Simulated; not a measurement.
# Magnetic state of PrSi2Pd2 from several starts, part 2 of 2

A self-consistent run ends on one state, which hangs on the start. Several orders of PrSi2Pd2 are therefore started and their energies compared.

Plane-wave spin-polarised DFT; first run at PBE with U = 6 eV on Pr f; each input names its own settings.

So far. Step 2 (Start 1: ferro +): The run ends ferromagnetic, with moments up to 2.00 μB.

The database entry behind the starting cell has ideal inner coordinates that were not refined, so it need not match the best structure at ambient conditions.

In doubt: a part-filled 4f shell, where there is one, can sit in one of many states (steps 5, 6), so energies may not be the lowest and differences between runs may mislead; couplings from runs with rigid moments are approximate, which bears on exchange couplings and what follows from them; derivatives with an open 4f shell can jump between states (in some of the runs), which bears on exchange couplings and what follows from them.

**3. Order 2, typed as antiferro q=(0,1/2,0) +−**

Level of this step: PBE with U = 6 eV on Pr f; plane-wave spin-polarised DFT, collinear, default PAW files, self-consistent single point.

Wavevectors q are in fractions of the reciprocal vectors of the first cell as typed.

Opposed moments come next; the k mesh has the same density, so that energies compare.

To compare like with like, the orbital state of the lowest run so far is carried over.

This order needs a doubled cell of 10 atoms.

Input file input.yaml:

```yaml
crystal:
  lattice:
    - [-2.11, 2.11, 4.9395]
    - [4.22, -4.22, 9.879]
    - [2.11, 2.11, -4.9395]
  atoms:
    - { symbol: Pr, position: [0.0, 0.0, 0.0], spin: 2.0 }
    - { symbol: Pr, position: [0.0, 0.5, 0.0], spin: -2.0 }
    - { symbol: Si, position: [0.375, 0.1875, 0.0] }
    - { symbol: Si, position: [0.375, 0.6875, 0.0] }
    - { symbol: Si, position: [0.625, 0.3125, 0.0] }
    - { symbol: Si, position: [0.625, 0.8125, 0.0] }
    - { symbol: Pd, position: [0.75, 0.125, 0.5] }
    - { symbol: Pd, position: [0.75, 0.625, 0.5] }
    - { symbol: Pd, position: [0.25, 0.375, 0.5] }
    - { symbol: Pd, position: [0.25, 0.875, 0.5] }
magnetization:
  spin_polarized: true
kpoints:
  mp_grid: { grid: [12, 6, 12] }
hamiltonian:
  xc: pbe
  hubbard:
    occupation_matrices:
      a0_more:
        matrix:
          - [0.0077, 0.0, 0.0, 0.0, -0.0001, 0.0, 0.0]
          - [0.0, 0.6674, -0.1846, 0.0, 0.0, 0.4189, -0.0736]
          - [0.0, -0.1846, 0.6674, 0.0, 0.0, 0.0736, -0.4189]
          - [0.0, 0.0, 0.0, 0.0119, 0.0, 0.0, 0.0]
          - [-0.0001, 0.0, 0.0, 0.0, 0.0077, 0.0, 0.0]
          - [0.0, 0.4189, 0.0736, 0.0, 0.0, 0.3318, -0.1848]
          - [0.0, -0.0736, -0.4189, 0.0, 0.0, -0.1848, 0.3318]
      a0_less:
        matrix:
          - [0.007, 0.0, 0.0, 0.0, 0.0, 0.0, 0.0]
          - [0.0, 0.0072, 0.0002, 0.0, 0.0, 0.0005, 0.0]
          - [0.0, 0.0002, 0.0072, 0.0, 0.0, 0.0, -0.0005]
          - [0.0, 0.0, 0.0, 0.0088, 0.0, 0.0, 0.0]
          - [0.0, 0.0, 0.0, 0.0, 0.0072, 0.0, 0.0]
          - [0.0, 0.0005, 0.0, 0.0, 0.0, 0.0058, 0.0001]
          - [0.0, 0.0, -0.0005, 0.0, 0.0, 0.0001, 0.0058]
    sites:
      - { site: 0, l: f, u_eff: 6.0, starting_ns: [{ spin: up, occupation_matrix: a0_more }, { spin: down, occupation_matrix: a0_less }] }
      - { site: 1, l: f, u_eff: 6.0, starting_ns: [{ spin: up, occupation_matrix: a0_less }, { spin: down, occupation_matrix: a0_more }] }
scf:
  occupations: { method: fermi_dirac, width: 0.15 }
  lower_state_search: "off"
checkpoint:
  write: ground.run
  compress: false
  write_wavefunctions: false
  write_every: 100000
output:
  write_density: true
  write_potential: true
  elf: true
  volumetric_format: npy
```

Command:

```console
$ dft run input.yaml --threads 4 --pin off --max-ram 8192MiB --backend cpu --events-out ev --progress --plain --runs-dir out
```

Numbers of over 12 decimals in the logs are rounded to 6 here.

What it wrote:

```text
Warning: crystal.symmetry: narrowed to the stabiliser of the occupation matrices — unitary ops 4 → 2, anti-unitary 4 → 2; lowered by the specified shells (site 0, l: f), (site 1, l: f); largest admitted image defect 2.2e-16, smallest excluded 3.7e-1 — at a splitting's scale: the group the occupation matrices' own texture admits
Pr: projections on atomic orbitals take those of the free atom [Kr 4d10] 4f3 5s2 5p6 5d0 6s2, of charge +0.00 (hamiltonian.pseudopotentials.projection_atoms); the dataset's partial waves leave at most 1.4e-3 of an orbital's norm unspanned inside its sphere
Si: projections on atomic orbitals take those of the free atom [Ne] 3s2 3p2, of charge +0.00 (hamiltonian.pseudopotentials.projection_atoms); the dataset's partial waves leave at most 6.1e-8 of an orbital's norm unspanned inside its sphere
Pd: projections on atomic orbitals take those of the free atom [Ar 3d10] 4s2 4p6 4d10, of charge +0.00 (hamiltonian.pseudopotentials.projection_atoms); the dataset's partial waves leave at most 1.0e-5 of an orbital's norm unspanned inside its sphere
band count auto-derived: 74, from the close of a first SCF at 71 (N_el = 114.0; filled up to band 57; 71 by the electrons, moments and atoms)
Engine: dft, aarch64-unknown-linux-gnu
Pseudopotentials: kind: paw
Pseudopotential: Pr, paw, valence charge 13, recommended cutoff 420 eV (normal), Pr.paw
Pseudopotential: Si, paw, valence charge 4, recommended cutoff 420 eV (normal), Si.paw
Pseudopotential: Pd, paw, valence charge 18, recommended cutoff 420 eV (normal), Pd.paw
Functional definition: PBE
  parameter kappa = 0.804
  parameter beta = 0.066725
  exchange = pbe_x(kappa = kappa, mu = beta*pi^2/3)
  correlation = pbe_c(beta = beta)
Crystal: 10 atoms, lattice volume = 175.929 Å³
Basis set: ecut = 420 eV, 3409 PW (Γ)
Bands: 71, of which v1, the nominal top of the filled ones, is band 57 counted from 1 (56 counted from 0)
Symmetry: 2 space group operations
k-points: 436 of 864
Non-local potential: Pr, projectors of the file, l = 0: 3, l = 1: 2, l = 2: 2, l = 3: 3
Non-local potential: Si, projectors of the file, l = 0: 2, l = 1: 2, l = 2: 2
Non-local potential: Pd, projectors of the file, l = 0: 2, l = 1: 2, l = 2: 2, l = 3: 1
PAW form: soft (Blöchl's): semilocal exchange-correlation on the pseudo side does not see the compensation charge
PAW one-centre angular grid: Pr, 590 points (default); XC on 64 Gauss nodes
PAW one-centre angular grid: Si, 110 points (default); XC on 64 Gauss nodes
PAW one-centre angular grid: Pd, 590 points (default); XC on 64 Gauss nodes
Initial density: superposition of atomic densities (chi_scale 0.1, normalization cell, long waves kept (reshape's long-wave potential 0.00 eV rms))
Starting moments: Σ|m| = 4 μB on 2 of 10 sites
Initial wavefunctions: pseudopotential atomic-orbital guess
Functional: x = pbe(κ = 0.804, μ = 0.219515), c = pbe(β = 0.066725)
SCF iter   1: F=—  HF=-44366.783069 eV  |F-HF|=—  |Δ(HF+E_count)|=         —  Δρ=3.75e-1 (↑3.75e-1 ↓3.75e-1)  dr2=1.34e3  dr2_m=6.13e1  M=0.000 μB ∫|m|=12.953 μB  β_m=1.00  ethr=3.10e-3  ⟨swp⟩=5.7  Hψ=112751  notcnv=0
preconditioner: auto → Kerker (q_TF=auto, 2.538 Å⁻¹)  [metal: Δε(μ)=0.000 eV  Ē_g=6.781 eV  σ=0.150 eV  W_gap=0.00  n_scr=54 (ndim 8)  ℏωp=24.7 eV  f_vac=0.000  D(μ)=16.40/eV (n_scr^D=206)]
spin=Collinear: Kerker preconditioning applied to the charge; magnetization (m = ρ↑ − ρ↓) channel mixes plain (no charge-response kernel on spin).
SCF iter   2: F=—  HF=-44354.192805 eV  |F-HF|=—  |Δ(HF+E_count)|=    1.26e1  Δρ=1.92e-1 (↑1.92e-1 ↓1.92e-1)  dr2=1.79e2  dr2_m=2.37e1  M=0.000 μB ∫|m|=0.452 μB  β_m=0.30  ethr=3.10e-3  ⟨swp⟩=11.4  Hψ=209239  notcnv=0  defer=187
SCF iter   3: F=—  HF=-44325.324672 eV  |F-HF|=—  |Δ(HF+E_count)|=    2.89e1  Δρ=1.44e-1 (↑1.44e-1 ↓1.44e-1)  dr2=1.08e2  dr2_m=1.14e1  M=0.000 μB ∫|m|=0.460 μB  β_m=0.30  ethr=3.10e-3  ⟨swp⟩=9.1  Hψ=94973  notcnv=0  defer=592
SCF iter   4: F=—  HF=-45167.337392 eV  |F-HF|=—  |Δ(HF+E_count)|=    8.42e2  Δρ=8.02e-1 (↑8.02e-1 ↓8.02e-1)  dr2=7.16e3  dr2_m=1.47e0  M=0.000 μB ∫|m|=0.814 μB  β_m=0.30  ethr=3.10e-3  ⟨swp⟩=18.7  Hψ=416897  notcnv=3  defer=1134
SCF iter   5: F=—  HF=-44315.209882 eV  |F-HF|=—  |Δ(HF+E_count)|=    8.52e2  Δρ=9.95e-2 (↑9.95e-2 ↓9.95e-2)  dr2=8.81e1  dr2_m=4.25e-1  M=0.000 μB ∫|m|=0.254 μB  β_m=0.30  ethr=3.10e-3  ⟨swp⟩=15.0  Hψ=252267  notcnv=16  defer=1891
SCF iter   6: F=—  HF=-44303.401158 eV  |F-HF|=—  |Δ(HF+E_count)|=    1.18e1  Δρ=8.33e-2 (↑8.33e-2 ↓8.33e-2)  dr2=5.48e0  dr2_m=9.67e0  M=0.000 μB ∫|m|=4.109 μB  β_m=1.00  ethr=3.10e-3  ⟨swp⟩=15.0  Hψ=227427  notcnv=0  defer=2248
SCF iter   7: F=—  HF=-44307.383598 eV  |F-HF|=—  |Δ(HF+E_count)|=    3.98e0  Δρ=1.33e-2 (↑1.33e-2 ↓1.33e-2)  dr2=3.78e-1  dr2_m=1.05e-1  M=0.000 μB ∫|m|=4.126 μB  β_m=1.00  ethr=3.10e-3  ⟨swp⟩=6.3  Hψ=86254  notcnv=11  defer=204
SCF iter   8: F=—  HF=-44309.509870 eV  |F-HF|=—  |Δ(HF+E_count)|=    2.13e0  Δρ=1.27e-2 (↑1.27e-2 ↓1.27e-2)  dr2=1.43e0  dr2_m=6.21e-2  M=0.000 μB ∫|m|=4.360 μB  β_m=1.00  ethr=3.31e-4  ⟨swp⟩=8.8  Hψ=111096  notcnv=0  defer=3251
SCF iter   9: F=—  HF=-44310.365124 eV  |F-HF|=—  |Δ(HF+E_count)|=   8.55e-1  Δρ=5.82e-3 (↑5.82e-3 ↓5.82e-3)  dr2=3.13e-1  dr2_m=1.35e-2  M=0.000 μB ∫|m|=4.291 μB  β_m=1.00  ethr=3.31e-4  ⟨swp⟩=6.9  Hψ=77799  notcnv=0  defer=2117
SCF iter  10: F=—  HF=-44310.822672 eV  |F-HF|=—  |Δ(HF+E_count)|=   4.58e-1  Δρ=3.33e-3 (↑3.33e-3 ↓3.33e-3)  dr2=1.19e-1  dr2_m=2.69e-3  M=0.000 μB ∫|m|=4.264 μB  β_m=0.30  ethr=2.75e-4  ⟨swp⟩=7.0  Hψ=77660  notcnv=0  defer=2667
Mixer restart at iter 10: flushing history
spin-set hold released at iteration 10 (site moments contracting): the magnetisation degrees of freedom join the quasi-Newton model from the next iteration; the mixer history was flushed
SCF iter  11: F=—  HF=-44311.067045 eV  |F-HF|=—  |Δ(HF+E_count)|=   2.44e-1  Δρ=1.55e-3 (↑1.55e-3 ↓1.55e-3)  dr2=2.36e-2  dr2_m=4.88e-4  M=0.000 μB ∫|m|=4.251 μB  β_m=0.59  ethr=1.05e-4  ⟨swp⟩=6.7  Hψ=83465  notcnv=0  defer=3260
SCF iter  12: F=—  HF=-44311.336360 eV  |F-HF|=—  |Δ(HF+E_count)|=   2.69e-1  Δρ=1.07e-3 (↑1.07e-3 ↓1.07e-3)  dr2=1.20e-2  dr2_m=3.35e-5  M=0.000 μB ∫|m|=4.244 μB  β_m=0.58  ethr=2.07e-5  ⟨swp⟩=8.2  Hψ=99686  notcnv=0  defer=3344
SCF iter  13: F=—  HF=-44311.338018 eV  |F-HF|=—  |Δ(HF+E_count)|=   1.66e-3  Δρ=1.93e-4 (↑1.93e-4 ↓1.93e-4)  dr2=2.08e-4  dr2_m=1.35e-5  M=0.000 μB ∫|m|=4.243 μB  β_m=0.60  ethr=1.05e-5  ⟨swp⟩=5.1  Hψ=68762  notcnv=0  defer=2291
```

Elapsed: 7.7 min, on 4 threads of Arm Neoverse N1, shared host; peak memory 6.4 GiB.

Residual by cycle:

cycle, log10 residual and a bar from the least value:
```
        1        3.1 ###########################
        2        2.3 ########################
        3        2.0 #######################
        4        3.9 ##############################
        5        1.9 ######################
        6        0.7 ##################
        8        0.2 ###############
        9       -0.5 #############
       10       -0.9 ###########
       11       -1.6 ########
       12       -1.9 #######
       13       -3.7
```

The run was cut off at its time limit.

After 13 cycles the residual stands at 2.1e-4.

**4. Run 3 (antiferro q=(1/2,1/2,1/2) +−)**

To compare like with like, the orbital state of the lowest run so far is carried over.

The cell is doubled to 10 atoms to hold this order.

input.yaml, the sections that differ from step 3:

```yaml
crystal:
  lattice:
    - [-4.22, 4.22, 9.879]
    - [0.0, 0.0, 9.879]
    - [0.0, 4.22, 0.0]
  atoms:
    - { symbol: Pr, position: [0.0, 0.0, 0.0], spin: 2.0 }
    - { symbol: Pr, position: [0.5, 0.0, 0.0], spin: -2.0 }
    - { symbol: Si, position: [0.0, 0.375, 0.0] }
    - { symbol: Si, position: [0.5, 0.375, 0.0] }
    - { symbol: Si, position: [0.0, 0.625, 0.0] }
    - { symbol: Si, position: [0.5, 0.625, 0.0] }
    - { symbol: Pd, position: [0.0, 0.25, 0.5] }
    - { symbol: Pd, position: [0.5, 0.25, 0.5] }
    - { symbol: Pd, position: [0.5, 0.75, 0.5] }
    - { symbol: Pd, position: [0.0, 0.75, 0.5] }
kpoints:
  mp_grid: { grid: [6, 12, 12] }
# magnetization, hamiltonian, scf, checkpoint: as in step 3
# output: removed
```

What it wrote:

```text
Warning: crystal.symmetry: narrowed to the stabiliser of the occupation matrices — unitary ops 16 → 8, anti-unitary 16 → 8; lowered by the specified shells (site 0, l: f), (site 1, l: f); largest admitted image defect 8.9e-16, smallest excluded 3.7e-1 — at a splitting's scale: the group the occupation matrices' own texture admits
[...]
k-point 1 ↑: bands = [... 53 lower, 14.0666, 14.2803, 14.3870, 15.7930, 15.9973, 16.0267, 16.9784, 17.0448, ... 13 higher]
  k-point 2 ↑: bands = [... 53 lower, 14.2651, 14.2831, 14.3230, 15.1713, 15.9692, 16.6711, 16.7740, 16.8297, ... 13 higher]
  k-point 153 ↓: bands = [... 53 lower, 13.7017, 13.7141, 13.7252, 14.3197, 14.3205, 14.3219, 14.3271, 17.1869, ... 13 higher]
Occupation matrices written to <dir>
[key lines of the parts left out:]
SCF converged after 34 iterations (32 of them on 71 bands)
Magnetization: 0.0000 μB (57.0000 up, 57.0000 down)
Free energy (F): -44311.338817 eV
Fermi energy:    15.039621 eV
```

The job ended after 7.6 min (4 threads; peak memory 3 GiB).

The run was cut off at the time limit after its SCF loop had closed; no result of it is taken.

**5. Start 4: antiferro q=(0,0,1/2) +−**

The density is converged from the given moments; the state reached depends on that start.

To compare like with like, the orbital state of the lowest run so far is carried over.

This order needs a doubled cell of 10 atoms.

input.yaml, the sections that differ from step 4:

```yaml
crystal:
  lattice:
    - [-2.11, 2.11, 4.9395]
    - [2.11, -2.11, 4.9395]
    - [4.22, 4.22, -9.879]
  atoms:
    - { symbol: Pr, position: [0.0, 0.0, 0.0], spin: 2.0 }
    - { symbol: Pr, position: [0.0, 0.0, 0.5], spin: -2.0 }
    - { symbol: Si, position: [0.375, 0.375, 0.0] }
    - { symbol: Si, position: [0.375, 0.375, 0.5] }
    - { symbol: Si, position: [0.625, 0.625, 0.0] }
    - { symbol: Si, position: [0.625, 0.625, 0.5] }
    - { symbol: Pd, position: [0.75, 0.25, 0.25] }
    - { symbol: Pd, position: [0.75, 0.25, 0.75] }
    - { symbol: Pd, position: [0.25, 0.75, 0.25] }
    - { symbol: Pd, position: [0.25, 0.75, 0.75] }
kpoints:
  mp_grid: { grid: [12, 12, 6] }
# magnetization, hamiltonian, scf, checkpoint: as in step 4
```

What it wrote:

```text
[...]
Crystal: 10 atoms, lattice volume = 175.929 Å³
Basis set: ecut = 420 eV, 3423 PW (Γ)
Bands: 71, of which v1, the nominal top of the filled ones, is band 57 counted from 1 (56 counted from 0)
Symmetry: 8 space group operations
[...]
k-points: 154 of 864
[...]
Starting moments: Σ|m| = 4 μB on 2 of 10 sites
[...]
k-point 1 ↑: bands = [... 53 lower, 13.7816, 13.9013, 14.0662, 14.3545, 14.3831, 14.5161, 16.0147, 16.9706, ... 13 higher]
  k-point 2 ↑: bands = [... 53 lower, 14.0545, 14.1200, 14.2750, 14.2805, 14.3634, 14.7881, 15.1844, 17.1498, ... 13 higher]
  k-point 153 ↓: bands = [... 53 lower, 14.3185, 14.9953, 15.1482, 15.6865, 15.7759, 16.3083, 16.3426, 17.1737, ... 13 higher]
Occupation matrices written to <dir>
[key lines of the parts left out:]
SCF converged after 33 iterations (31 of them on 71 bands)
Magnetization: 0.0000 μB (57.0000 up, 57.0000 down)
Free energy (F): -44311.337736 eV
Fermi energy:    15.039512 eV
```

It took 6.2 min on 4 threads; peak memory 3 GiB.

The run ends antiferromagnetic, with moments up to 2.00 μB.

**6. Start 5: ferro +**

A self-consistent run from these starting moments shows which magnetic state they lead to.

The same order again, its shells started from the orbital state of the lowest run.

Input file input.yaml:

```yaml
crystal:
  lattice:
    - [-2.11, 2.11, 4.9395]
    - [2.11, -2.11, 4.9395]
    - [2.11, 2.11, -4.9395]
  atoms:
    - { symbol: Pr, position: [0.0, 0.0, 0.0], spin: 2.0 }
    - { symbol: Si, position: [0.375, 0.375, 0.0] }
    - { symbol: Si, position: [0.625, 0.625, 0.0] }
    - { symbol: Pd, position: [0.75, 0.25, 0.5] }
    - { symbol: Pd, position: [0.25, 0.75, 0.5] }
magnetization:
  spin_polarized: true
kpoints:
  mp_grid: { grid: [12, 12, 12] }
hamiltonian:
  xc: pbe
  hubbard:
    occupation_matrices:
      a0_more:
        matrix:
          - [0.0078, 0.0, 0.0, 0.0, -0.0002, 0.0, 0.0]
          - [0.0, 0.6663, -0.1959, 0.0, 0.0, 0.4132, -0.0787]
          - [0.0, -0.1959, 0.6663, 0.0, 0.0, 0.0787, -0.4132]
          - [0.0, 0.0, 0.0, 0.0117, 0.0, 0.0, 0.0]
          - [-0.0002, 0.0, 0.0, 0.0, 0.0077, 0.0, 0.0]
          - [0.0, 0.4132, 0.0787, 0.0, 0.0, 0.3329, -0.1961]
          - [0.0, -0.0787, -0.4132, 0.0, 0.0, -0.1961, 0.3329]
      a0_less:
        matrix:
          - [0.007, 0.0, 0.0, 0.0, 0.0, 0.0, 0.0]
          - [0.0, 0.0072, 0.0002, 0.0, 0.0, 0.0004, 0.0]
          - [0.0, 0.0002, 0.0072, 0.0, 0.0, 0.0, -0.0004]
          - [0.0, 0.0, 0.0, 0.009, 0.0, 0.0, 0.0]
          - [0.0, 0.0, 0.0, 0.0, 0.0072, 0.0, 0.0]
          - [0.0, 0.0004, 0.0, 0.0, 0.0, 0.0056, 0.0001]
          - [0.0, 0.0, -0.0004, 0.0, 0.0, 0.0001, 0.0056]
    sites:
      - { site: 0, l: f, u_eff: 6.0, starting_ns: [{ spin: up, occupation_matrix: a0_more }, { spin: down, occupation_matrix: a0_less }] }
scf:
  occupations: { method: fermi_dirac, width: 0.15 }
  lower_state_search: "off"
checkpoint:
  write: ground.run
  compress: false
  write_wavefunctions: false
  write_every: 100000
```

What it wrote:

```text
[...]
Crystal: 5 atoms, lattice volume = 87.965 Å³
Basis set: ecut = 420 eV, 1685 PW (Γ)
Bands: 36, of which v1, the nominal top of the filled ones, is band 29 counted from 1 (28 counted from 0)
Symmetry: 8 space group operations
k-points: 280 of 1728
[...]
Starting moments: Σ|m| = 2 μB on 1 of 5 sites
[...]
k-point 1 ↑: bands = [... 25 lower, 12.7906, 12.8413, 13.7423, 14.0429, 14.3390, 16.0187, 16.9734, 17.1005, ... 5 higher]
  k-point 2 ↑: bands = [... 25 lower, 12.6803, 12.8200, 14.0910, 14.2391, 14.2635, 15.1286, 17.1257, 17.2812, ... 5 higher]
  k-point 279 ↓: bands = [... 25 lower, 14.2275, 15.6082, 15.6472, 17.7079, 18.1187, 18.1699, 18.3453, 18.4024, ... 5 higher]
Occupation matrices written to <dir>
[key lines of the parts left out:]
SCF converged after 20 iterations (18 of them on 36 bands)
Magnetization: 2.0739 μB (29.5369 up, 27.4631 down)
Free energy (F): -22155.668782 eV
Fermi energy:    15.039405 eV
```

The job ended after 3.3 min (4 threads; peak memory 1.7 GiB; 13 min of CPU time).

The run ends ferromagnetic, with moments up to 2.00 μB.

It ends on the same state as the earlier run of this order.

**7. The states side by side**

Lowest of the starts tried; no proof of the ground state. Ranking, by row:

```tsv
typed order	final state	order kept	energy over the lowest (meV an atom)	energy (meV a magnetic atom)	largest moment (μB)	net moment (μB a cell)	atoms
antiferro q=(0,0,1/2) +-	antiferromagnetic	yes	0	0	2.004	0	10
ferro +	ferromagnetic	yes	0.019	0.096	2.001	2.074	5
```

**8. Summary of results**

```yaml
lowest_of_the_finished_runs: antiferromagnetic (typed antiferro q=(0,0,1/2) +−)
largest_site_moment_in_that_state: 2.00 μB
net_moment_a_cell_in_that_state: 0 μB
next_state: ferromagnetic, 0.0960 meV a magnetic atom higher
```

In words: Of the runs that finished, the antiferromagnetic state from the start «antiferro q=(0,0,1/2) +−» lies lowest, with moments up to 2.00 μB, 0.096 meV a magnetic atom below the next, a ferromagnetic state. The ranking misses a lower state: the start «antiferro q=(1/2,1/2,1/2) +−» had converged 0.11 meV an atom below the lowest ranked state before its run was cut in a later stage. When it was cut no result file was written. The two lowest states lie so close that the mesh, the functional or spin–orbit coupling could swap them. The moments on Pr change by no more than 1 % between the orders, so they keep their size. A coupling run on the lowest state with moments reads a negative rotation (-0.88 meV a cell at q = (-0.50, -0.50, 0.00) of its cell, a point of a coarse mesh), so another order, collinear or not, may lie lower; for orders in the ranking the self-consistent energies outweigh this reading. Not in the ranking, since the run did not finish: «antiferro q=(0,1/2,0) +−» and «antiferro q=(1/2,1/2,1/2) +−».

Caveats: Only free energies at a smearing of 0.15 eV are compared; with states at the Fermi level the differences shift at zero width. Only the starts of this study were tried, which is no proof of the ground state: further patterns and wavevectors are not in the ranking. This is not the lowest state: the start «antiferro q=(1/2,1/2,1/2) +−» had converged 0.11 meV an atom lower before its run was cut in a later stage, so the results are those of an excited state. The cell is a database entry; whether it is the phase that this substance takes at low temperature was not checked, so the results belong to this structure alone. The program's own search for lower states was off in the run that this rests on. Open f shells have many stationary orbital fillings and no spin–orbit coupling acts here, so the state need not be the lowest and spin-only moments miss the orbital part.

[Logs and program files are shortened in this print: banners, set-up blocks, solver, clock and traceback lines can be left out without a mark of their own.]

[Logs are printed without paths, hosts, clocks, repeated set-up lines and the standing remarks that a program may print on its own settings, such as how far it seeks lower states.]

[Hosts, paths, dates, database ids (printed as entryN), source tags and the programs' standing remarks are cut or masked in the printed files.]

[Where a cell is said to come from a database of computed structures, the database is the Materials Project.]
